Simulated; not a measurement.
An input for the program (NaSrHfNbO6 (F-43m)):

```yaml
crystal:
  lattice:
    - [0.0, 4.08088287, 4.08088287]
    - [4.08088287, 0.0, 4.08088287]
    - [4.08088287, 4.08088287, 0.0]
  atoms:
    - { symbol: Na, position: [0.75, 0.75, 0.75] }
    - { symbol: Sr, position: [0.25, 0.25, 0.25] }
    - { symbol: Hf, position: [0.0, 0.0, 0.0] }
    - { symbol: Nb, position: [0.5, 0.5, 0.5] }
    - { symbol: O, position: [0.7446531947, 0.2553468053, 0.2553468053] }
    - { symbol: O, position: [0.2553468053, 0.7446531947, 0.7446531947] }
    - { symbol: O, position: [0.7446531947, 0.7446531947, 0.2553468053] }
    - { symbol: O, position: [0.2553468053, 0.2553468053, 0.7446531947] }
    - { symbol: O, position: [0.2553468053, 0.7446531947, 0.2553468053] }
    - { symbol: O, position: [0.7446531947, 0.2553468053, 0.7446531947] }
kpoints:
  mp_grid: { grid: [6, 6, 6] }
hamiltonian:
  xc: pbe
  pseudopotentials: { kind: paw, paw: { folder: soft_1 } }
scf:
  occupations: { method: fixed }
  n_extra_bands: 50
output:
  optics: { e_range: [0, 15], de: 0.05, sigma: 0.15, scissors: 1.368 }
```

```sh
dft run input.yaml --threads 2 --pin off --max-ram 92160MiB --backend cuda --events-out ev --progress --plain --runs-dir out --devices 1 --max-vram 13GiB
```

Question: Estimate wall time and host memory on 1 × NVIDIA H100 80GB HBM3 (shared by 6 runs) with 2 threads of AMD EPYC 7R13 (Zen 3), shared host.

It took 36 s; on shared hardware allow 18 s to 72 s. Peak host memory was 1.7 GiB.

[Paths, hosts, dates, memory and timing lines, banners, echoed tables and standing remarks are left out of the program output.]

[Logs are printed without paths, hosts, clocks, repeated set-up lines and the standing remarks that a program may print on its own settings, such as how far it seeks lower states.]

[Runs of the session that timed out or met a known fault of the program may be left out.]

[Cells called generated may have been cut or substituted from an entry of the Crystallography Open Database or the Materials Project.]

[Hosts, paths, dates, database ids (printed as entryN), source tags and the programs' standing remarks are cut or masked in the printed files.]
